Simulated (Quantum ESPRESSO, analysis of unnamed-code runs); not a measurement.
# AlH3 (R-3c), nudged elastic band: V_H hop (2.5 Å) (q = +1) (Quantum ESPRESSO), part 2 of 3

Aim: the barrier of one jump in AlH3 (R-3c) at charge +1: V_H hop (2.5 Å). The model is a cell of 64 host atoms with 1 H taken out; H is the atom that moves.

Quantum ESPRESSO 7.5; Quantum ESPRESSO plane-wave DFT, PBEsol, GBRV 1.5 PBEsol potentials; nudged elastic band between two relaxed defect structures at fixed charge in a uniform background.

So far: The starting structure; Relaxation of the start point, charge +1.

## (3) Relaxation of the end point, charge +1

Level of this step: Quantum ESPRESSO plane-wave DFT, PBEsol, GBRV 1.5 PBEsol potentials; relaxation of all atoms of a defect supercell at fixed charge in a uniform background (Quantum ESPRESSO).

The end point is relaxed in the same cell and settings, so that the two energies compare. Atoms more than 3.2 Å from the middle of the hop start where the first relaxation left them, the nearer ones on or close to their ideal places, with small random displacements.

Input file pw.in:

```
&CONTROL
  calculation = 'relax'
  prefix = 'pwscf'
  outdir = './tmp'
  pseudo_dir = './pseudo'
  tprnfor = .true.
  disk_io = 'low'
  nstep = 70
  forc_conv_thr = 0.00078
  etot_conv_thr = 0.0001
/
&SYSTEM
  ibrav = 0
  nat = 63
  ntyp = 2
  ecutwfc = 40
  ecutrho = 324
  nbnd = 51
  occupations = 'fixed'
  tot_charge = 1
  nosym = .true.
/
&ELECTRONS
  conv_thr = 6d-08
  electron_maxstep = 100
  mixing_beta = 0.5
/
&IONS
  ion_dynamics = 'bfgs'
/
ATOMIC_SPECIES
Al    26.9815 al_pbesol_v1.uspp.F.UPF
H      1.0080 h_pbesol_v1.4.uspp.F.UPF
CELL_PARAMETERS angstrom
   4.3441061646    2.5080709156    7.8486203923
  -4.3441061646    2.5080709156    7.8486203923
   0.0000000000   -5.0161416312    7.8486203914
ATOMIC_POSITIONS crystal
Al     0.2512036265    0.2484861845    0.2503063298
Al    -0.0068301537    0.0058867031    0.0093190578
[... 2 atom lines left out ...]
H      0.4509223382    0.2979718712    0.1263774285
[... 19 atom lines left out ...]
Al     0.2508953010    0.7506706873    0.7491892935
[... 2 atom lines left out ...]
H      0.4519451112    0.7975242870    0.6247163118
[... 1 atom line left out ...]
H      0.2991891552    0.6258695273    0.9500556295
[... 9 atom lines left out ...]
Al     0.7497828309    0.2501132371    0.7511188256
[... 1 atom line left out ...]
H      0.7013958563    0.3748880308    0.5497679538
[... 2 atom lines left out ...]
H      0.3750033935    0.5599402946    0.6908953597
[... 1 atom line left out ...]
H      0.5480664765    0.2025236991    0.8741362841
[... 1 atom line left out ...]
Al     0.5001341619    0.4997976605   -0.0010225125
[... 4 atom lines left out ...]
H      0.7973540250    0.6252521378    0.4516366738
H      0.5492068260    0.7011950322    0.3757640959
[... 1 atom line left out ...]
Al     0.4990798153    0.4996382009    0.5001556607
[... 5 atom lines left out ...]
H      0.5496600074    0.7010923920    0.8738215150
K_POINTS gamma
```

Launch:

```sh
> OMP_NUM_THREADS=1 mpirun -n 4 pw.x -in pw.in > pw.out
```

Output:

```text
[shortened: banners, details of potentials and solvers, and blank lines are left out]
[banner, memory and clock lines left out]
     gamma-point specific algorithms are used
     bravais-lattice index     =            0
     lattice parameter (alat)  =      17.6021  a.u.
     unit-cell volume          =    3462.4332 (a.u.)^3
     number of atoms/cell      =           63
     number of atomic types    =            2
     number of electrons       =        94.00
     number of Kohn-Sham states=           51
     kinetic-energy cutoff     =      40.0000  Ry
     charge density cutoff     =     324.0000  Ry
     scf convergence threshold =      6.0E-08
     mixing beta               =       0.5000
     number of iterations used =            8  plain     mixing
     energy convergence thresh.=      1.0E-04
     force convergence thresh. =      7.8E-04
     Exchange-correlation= SLA  PW   PSX  PSC
                           (   1   4  10   8   0   0   0)
     nstep                     =           70
     crystal axes: (cart. coord. in units of alat)
               a(1) = (   0.466374   0.269261   0.842611 )
               a(2) = (  -0.466374   0.269261   0.842611 )
               a(3) = (   0.000000  -0.538522   0.842611 )
     PseudoPot. # 1 for Al read from file:
     al_pbesol_v1.uspp.F.UPF
     Pseudo is Ultrasoft + core correction, Zval =  3.0
[...]
PseudoPot. # 2 for H  read from file:
     h_pbesol_v1.4.uspp.F.UPF
     Pseudo is Ultrasoft, Zval =  1.0
     atomic species   valence    mass     pseudopotential
     Al                3.00    26.98150     Al( 1.00)
     H                 1.00     1.00800     H ( 1.00)
     No symmetry found
     site n.     atom                  positions (alat units)
         1        Al     tau(   1) = (   0.0012673  -0.0002485   0.6319552  )
         2        Al     tau(   2) = (  -0.0059308  -0.0052726   0.0070574  )
         3        H      tau(   3) = (  -0.0820397   0.1291197   0.5264233  )
         4        H      tau(   4) = (   0.1544122   0.0022416   0.5277508  )
         5        H      tau(   5) = (   0.0713321   0.1335911   0.7375137  )
         6        H      tau(   6) = (  -0.1526005  -0.0020288   0.7373168  )
         7        H      tau(   7) = (   0.0799407  -0.1323881   0.7372825  )
         8        H      tau(   8) = (  -0.0739087  -0.1345590   0.5276914  )
[...]
number of k points=     1
                       cart. coord. in units 2pi/alat
        k(    1) = (   0.0000000   0.0000000   0.0000000), wk =   2.0000000
     Dense  grid:   170485 G-vectors     FFT dimensions: ( 108, 108, 108)
     Smooth grid:    59184 G-vectors     FFT dimensions: (  72,  72,  72)
     starting charge      94.9619, renormalised to      94.0000
     Self-consistent Calculation
     iteration #  1     ecut=    40.00 Ry     beta= 0.50
     total energy              =    -160.64014210 Ry
     estimated scf accuracy    <       2.58280889 Ry
     iteration #  2     ecut=    40.00 Ry     beta= 0.50
     total energy              =    -160.64716047 Ry
     estimated scf accuracy    <       0.35768789 Ry
     iteration #  3     ecut=    40.00 Ry     beta= 0.50
     total energy              =    -160.67895183 Ry
     estimated scf accuracy    <       0.01911214 Ry
[...]
c_bands:  2 eigenvalues not converged
[...]
estimated scf accuracy    <       0.00001247 Ry
     iteration #  7     ecut=    40.00 Ry     beta= 0.50
     total energy              =    -160.68394690 Ry
     estimated scf accuracy    <       0.00000124 Ry
     iteration #  8     ecut=    40.00 Ry     beta= 0.50
     total energy              =    -160.68394708 Ry
     estimated scf accuracy    <       0.00000013 Ry
     iteration #  9     ecut=    40.00 Ry     beta= 0.50
     End of self-consistent calculation
          k = 0.0000 0.0000 0.0000 (  7434 PWs)   bands (ev):
    -7.4695  -5.4067  -5.2526  -5.1312  -5.0438  -4.9161  -4.8750  -4.8333
    -4.8097  -4.7867  -4.7022  -4.6917  -3.4088  -3.3863  -3.1976  -2.0215
    -1.9758  -1.9045  -1.6768  -1.6359  -1.5883  -1.5502  -1.4191  -1.1982
    -0.8253  -0.2404  -0.2046  -0.1469  -0.1026  -0.0923   0.0260   0.0471
     0.0892   0.1019   0.1856   0.2272   0.2421   0.3220   0.4124   0.4563
     0.4768   0.7663   0.9947   1.1146   1.2260   1.4404   1.4722   3.1880
     3.8544   5.1896   5.2243
     highest occupied, lowest unoccupied level (ev):     1.4722    3.1880
!    total energy              =    -160.68394710 Ry
     estimated scf accuracy    <       0.00000002 Ry
     The total energy is the sum of the following terms:
     one-electron contribution =      42.44672293 Ry
     hartree contribution      =      11.68420143 Ry
     xc contribution           =     -99.77890264 Ry
     ewald contribution        =    -115.03596882 Ry
     convergence has been achieved in   9 iterations
     Forces acting on atoms (cartesian axes, Ry/au):
     atom    1 type  1   force =    -0.00789448   -0.01807229   -0.01296695
     atom    2 type  1   force =     0.02811790    0.02101976   -0.00969620
     atom    3 type  2   force =     0.00966556    0.00234138    0.00530895
     atom    4 type  2   force =     0.00240994    0.00800861    0.00031151
     atom    5 type  2   force =     0.00592706    0.02197282    0.00442620
     atom    6 type  2   force =    -0.00326557   -0.00246594    0.00061436
     atom    7 type  2   force =    -0.00207730    0.00169059    0.00022777
     atom    8 type  2   force =     0.00004572   -0.00059541   -0.00042904
[...]
Total force =     0.175723     Total SCF correction =     0.000088
     BFGS Geometry Optimization
     Energy error            =      3.1E-02 Ry
     Gradient error          =      7.5E-02 Ry/Bohr
     number of scf cycles    =   1
     number of bfgs steps    =   0
     energy             new  =    -160.6839471040 Ry
     new trust radius        =       0.0886520854 bohr
     new conv_thr            =       0.0000000600 Ry
ATOMIC_POSITIONS (crystal)
Al               0.2497958590        0.2480400826        0.2512859288
Al              -0.0045963195        0.0046953557        0.0076228245
H                0.2010084775        0.3757408033        0.0483609438
H                0.3761442513        0.0447598328        0.2054447296
H                0.4521554897        0.2984830175        0.1249315582
H                0.1265485693        0.4541526378        0.2943781124
H                0.2953629891        0.1242070772        0.4554425263
H                0.0461980120        0.2046675619        0.3753627309
[...]
Self-consistent Calculation
     iteration #  1     ecut=    40.00 Ry     beta= 0.50
     total energy              =    -160.71063676 Ry
     estimated scf accuracy    <       0.00158606 Ry
[...]
iteration #  2     ecut=    40.00 Ry     beta= 0.50
     total energy              =    -160.78540179 Ry
     estimated scf accuracy    <       0.00000166 Ry
     iteration #  3     ecut=    40.00 Ry     beta= 0.50
     total energy              =    -160.78540188 Ry
     estimated scf accuracy    <       0.00000013 Ry
     iteration #  4     ecut=    40.00 Ry     beta= 0.50
     total energy              =    -160.78540190 Ry
     estimated scf accuracy    <          7.2E-09 Ry
     iteration #  5     ecut=    40.00 Ry     beta= 0.50
[...]
k = 0.0000 0.0000 0.0000 (  7434 PWs)   bands (ev):
    -7.4956  -5.4831  -5.2809  -5.0928  -5.0239  -4.9390  -4.9195  -4.8657
    -4.8618  -4.8044  -4.7936  -4.5798  -3.3731  -3.3608  -3.2814  -2.0104
    -1.9862  -1.9047  -1.6457  -1.5908  -1.5893  -1.5324  -1.5018  -1.4380
    -0.8550  -0.4396  -0.1196  -0.1186  -0.1119  -0.0912  -0.0047   0.0662
     0.0914   0.1122   0.1610   0.1788   0.2182   0.2423   0.3659   0.4360
     0.4737   0.4885   0.6451   1.1865   1.2275   1.3666   1.4714   3.8628
     4.9008   5.0345   5.2021
     highest occupied, lowest unoccupied level (ev):     1.4714    3.8628
!    total energy              =    -160.78540190 Ry
     estimated scf accuracy    <          6.0E-10 Ry
[...]
convergence has been achieved in   5 iterations
     Forces acting on atoms (cartesian axes, Ry/au):
     atom    1 type  1   force =     0.00012524   -0.00016208    0.00009955
     atom    2 type  1   force =     0.00027042    0.00041033   -0.00012055
     atom    3 type  2   force =     0.00012253    0.00022835    0.00019536
     atom    4 type  2   force =    -0.00017099    0.00024670    0.00001888
     atom    5 type  2   force =     0.00018371   -0.00007552   -0.00029497
     atom    6 type  2   force =     0.00021380    0.00020352    0.00005982
     atom    7 type  2   force =    -0.00001863    0.00018272   -0.00010448
     atom    8 type  2   force =     0.00020353   -0.00005197   -0.00032117
[...]
Total force =     0.003153     Total SCF correction =     0.000013
[...]
number of scf cycles    =  26
     number of bfgs steps    =  25
     energy             old  =    -160.7853824581 Ry
     energy             new  =    -160.7854018989 Ry
     CASE: energy            _new < energy            _old
     new trust radius        =       0.0061525100 bohr
[...]
ATOMIC_POSITIONS (crystal)
Al               0.2477453562        0.2508093125        0.2495237656
Al               0.0030926033       -0.0000438221       -0.0015050644
H                0.2040226729        0.3753412969        0.0448209222
H                0.3801186283        0.0482968365        0.2003614113
H                0.4536033334        0.3060518972        0.1136178876
H                0.1217854742        0.4578266192        0.2935083205
H                0.2955231227        0.1276233143        0.4518311318
H                0.0423462954        0.2045633824        0.3784286938
[...]
Self-consistent Calculation
     iteration #  1     ecut=    40.00 Ry     beta= 0.50
     total energy              =    -160.78541877 Ry
     estimated scf accuracy    <       0.00001020 Ry
     iteration #  2     ecut=    40.00 Ry     beta= 0.50
     total energy              =    -160.78541899 Ry
     estimated scf accuracy    <       0.00000156 Ry
     iteration #  3     ecut=    40.00 Ry     beta= 0.50
     total energy              =    -160.78541908 Ry
     estimated scf accuracy    <       0.00000011 Ry
     iteration #  4     ecut=    40.00 Ry     beta= 0.50
     total energy              =    -160.78541910 Ry
     estimated scf accuracy    <          5.9E-09 Ry
     iteration #  5     ecut=    40.00 Ry     beta= 0.50
     total energy              =    -160.78541910 Ry
     estimated scf accuracy    <          6.5E-10 Ry
     iteration #  6     ecut=    40.00 Ry     beta= 0.50
     End of self-consistent calculation
          k = 0.0000 0.0000 0.0000 (  7434 PWs)   bands (ev):
    -7.4957  -5.4841  -5.2807  -5.0931  -5.0236  -4.9389  -4.9197  -4.8658
    -4.8620  -4.8033  -4.7938  -4.5798  -3.3733  -3.3602  -3.2822  -2.0099
    -1.9870  -1.9041  -1.6447  -1.5920  -1.5886  -1.5316  -1.5016  -1.4378
    -0.8550  -0.4421  -0.1197  -0.1189  -0.1111  -0.0905  -0.0055   0.0660
     0.0909   0.1119   0.1614   0.1806   0.2183   0.2416   0.3664   0.4351
     0.4735   0.4887   0.6441   1.1862   1.2280   1.3661   1.4717   3.8629
     4.9044   5.0330   5.2027
     highest occupied, lowest unoccupied level (ev):     1.4717    3.8629
!    total energy              =    -160.78541910 Ry
     estimated scf accuracy    <          9.9E-11 Ry
     The total energy is the sum of the following terms:
     one-electron contribution =      41.46943496 Ry
     hartree contribution      =      12.12761273 Ry
     xc contribution           =     -99.87784324 Ry
     ewald contribution        =    -114.50462355 Ry
     convergence has been achieved in   6 iterations
     Forces acting on atoms (cartesian axes, Ry/au):
     atom    1 type  1   force =     0.00008571   -0.00004243   -0.00002248
     atom    2 type  1   force =     0.00035544    0.00050664   -0.00024997
     atom    3 type  2   force =     0.00004484    0.00026952    0.00011548
     atom    4 type  2   force =    -0.00009566    0.00023806    0.00003015
     atom    5 type  2   force =     0.00018668   -0.00010285   -0.00032860
     atom    6 type  2   force =     0.00016764    0.00014843    0.00008666
     atom    7 type  2   force =     0.00000692    0.00011642   -0.00003189
     atom    8 type  2   force =     0.00016394   -0.00004179   -0.00026599
[...]
Total force =     0.003032     Total SCF correction =     0.000006
     Energy error            =      1.7E-05 Ry
     Gradient error          =      7.6E-04 Ry/Bohr
     bfgs converged in  27 scf cycles and  26 bfgs steps
     (criteria: energy <  1.0E-04 Ry, force <  7.8E-04 Ry/Bohr)
     End of BFGS Geometry Optimization
     Final energy             =    -160.7854190970 Ry
Begin final coordinates
ATOMIC_POSITIONS (crystal)
Al               0.2477453562        0.2508093125        0.2495237656
Al               0.0030926033       -0.0000438221       -0.0015050644
H                0.2040226729        0.3753412969        0.0448209222
H                0.3801186283        0.0482968365        0.2003614113
H                0.4536033334        0.3060518972        0.1136178876
H                0.1217854742        0.4578266192        0.2935083205
H                0.2955231227        0.1276233143        0.4518311318
H                0.0423462954        0.2045633824        0.3784286938
[...]
End final coordinates
```

Hardware: 4 MPI ranks of Arm Neoverse V1, shared host.

The steps of the relaxation (22 of 27):

| step | energy less that of the first step (eV) |
| --- | --- |
| 0 | 0.0000 |
| 1 | -0.3675 |
| 2 | -0.6541 |
| 4 | -1.0334 |
| 5 | -1.1324 |
| 6 | -1.2207 |
| 7 | -1.2666 |
| 9 | -1.3187 |
| 10 | -1.3376 |
| 11 | -1.3486 |
| 12 | -1.3566 |
| 14 | -1.3657 |
| 15 | -1.3689 |
| 16 | -1.3720 |
| 17 | -1.3749 |
| 19 | -1.3778 |
| 20 | -1.3786 |
| 21 | -1.3791 |
| 22 | -1.3795 |
| 24 | -1.3801 |
| 25 | -1.3804 |
| 26 | -1.3806 |

The atoms that moved most (Å):

| atom | dx | dy | dz | length |
| --- | --- | --- | --- | --- |
| Al40 | 0.281 | 0.030 | -0.209 | 0.351 |
| Al49 | -0.156 | -0.232 | 0.205 | 0.347 |
| H37 | -0.007 | -0.208 | 0.198 | 0.287 |
| H20 | -0.006 | -0.213 | 0.192 | 0.287 |
| H43 | 0.206 | -0.060 | -0.119 | 0.245 |
| H29 | 0.206 | -0.054 | -0.117 | 0.243 |
| H35 | -0.094 | 0.134 | -0.030 | 0.167 |
| H22 | -0.095 | 0.121 | -0.041 | 0.159 |

Neighbours of H45 at the end:

| atom | distance (Å) |
| --- | --- |
| Al57 | 1.724 |
| Al25 | 1.726 |
| H23 | 2.396 |
| H30 | 2.400 |
| H13 | 2.416 |
| H14 | 2.421 |
| H42 | 2.434 |
| H28 | 2.447 |
| H31 | 2.451 |
| H27 | 2.492 |
| H55 | 2.494 |

Read from the output:

```yaml
highest_filled_level: 1.472 eV
lowest_empty_level: 3.863 eV
r_m_s_move_of_the_farther_half_of_the_atoms: 0.07381 Å
largest_move_from_the_ideal_geometry_of_this_structure_a_common_shift_of_the_far_atoms_taken_out: 0.3473 Å
```

The relaxation gained 1.381 eV and ended with a largest force component of 0.020 eV/Å. The end lies within 1 meV of the start.

[end of part 2 of 3]

[Logs are printed without paths, hosts, clocks, repeated set-up lines and the standing remarks that a program may print on its own settings, such as how far it seeks lower states.]

[Hosts, paths, dates, database ids (printed as entryN), source tags and the programs' standing remarks are cut or masked in the printed files.]
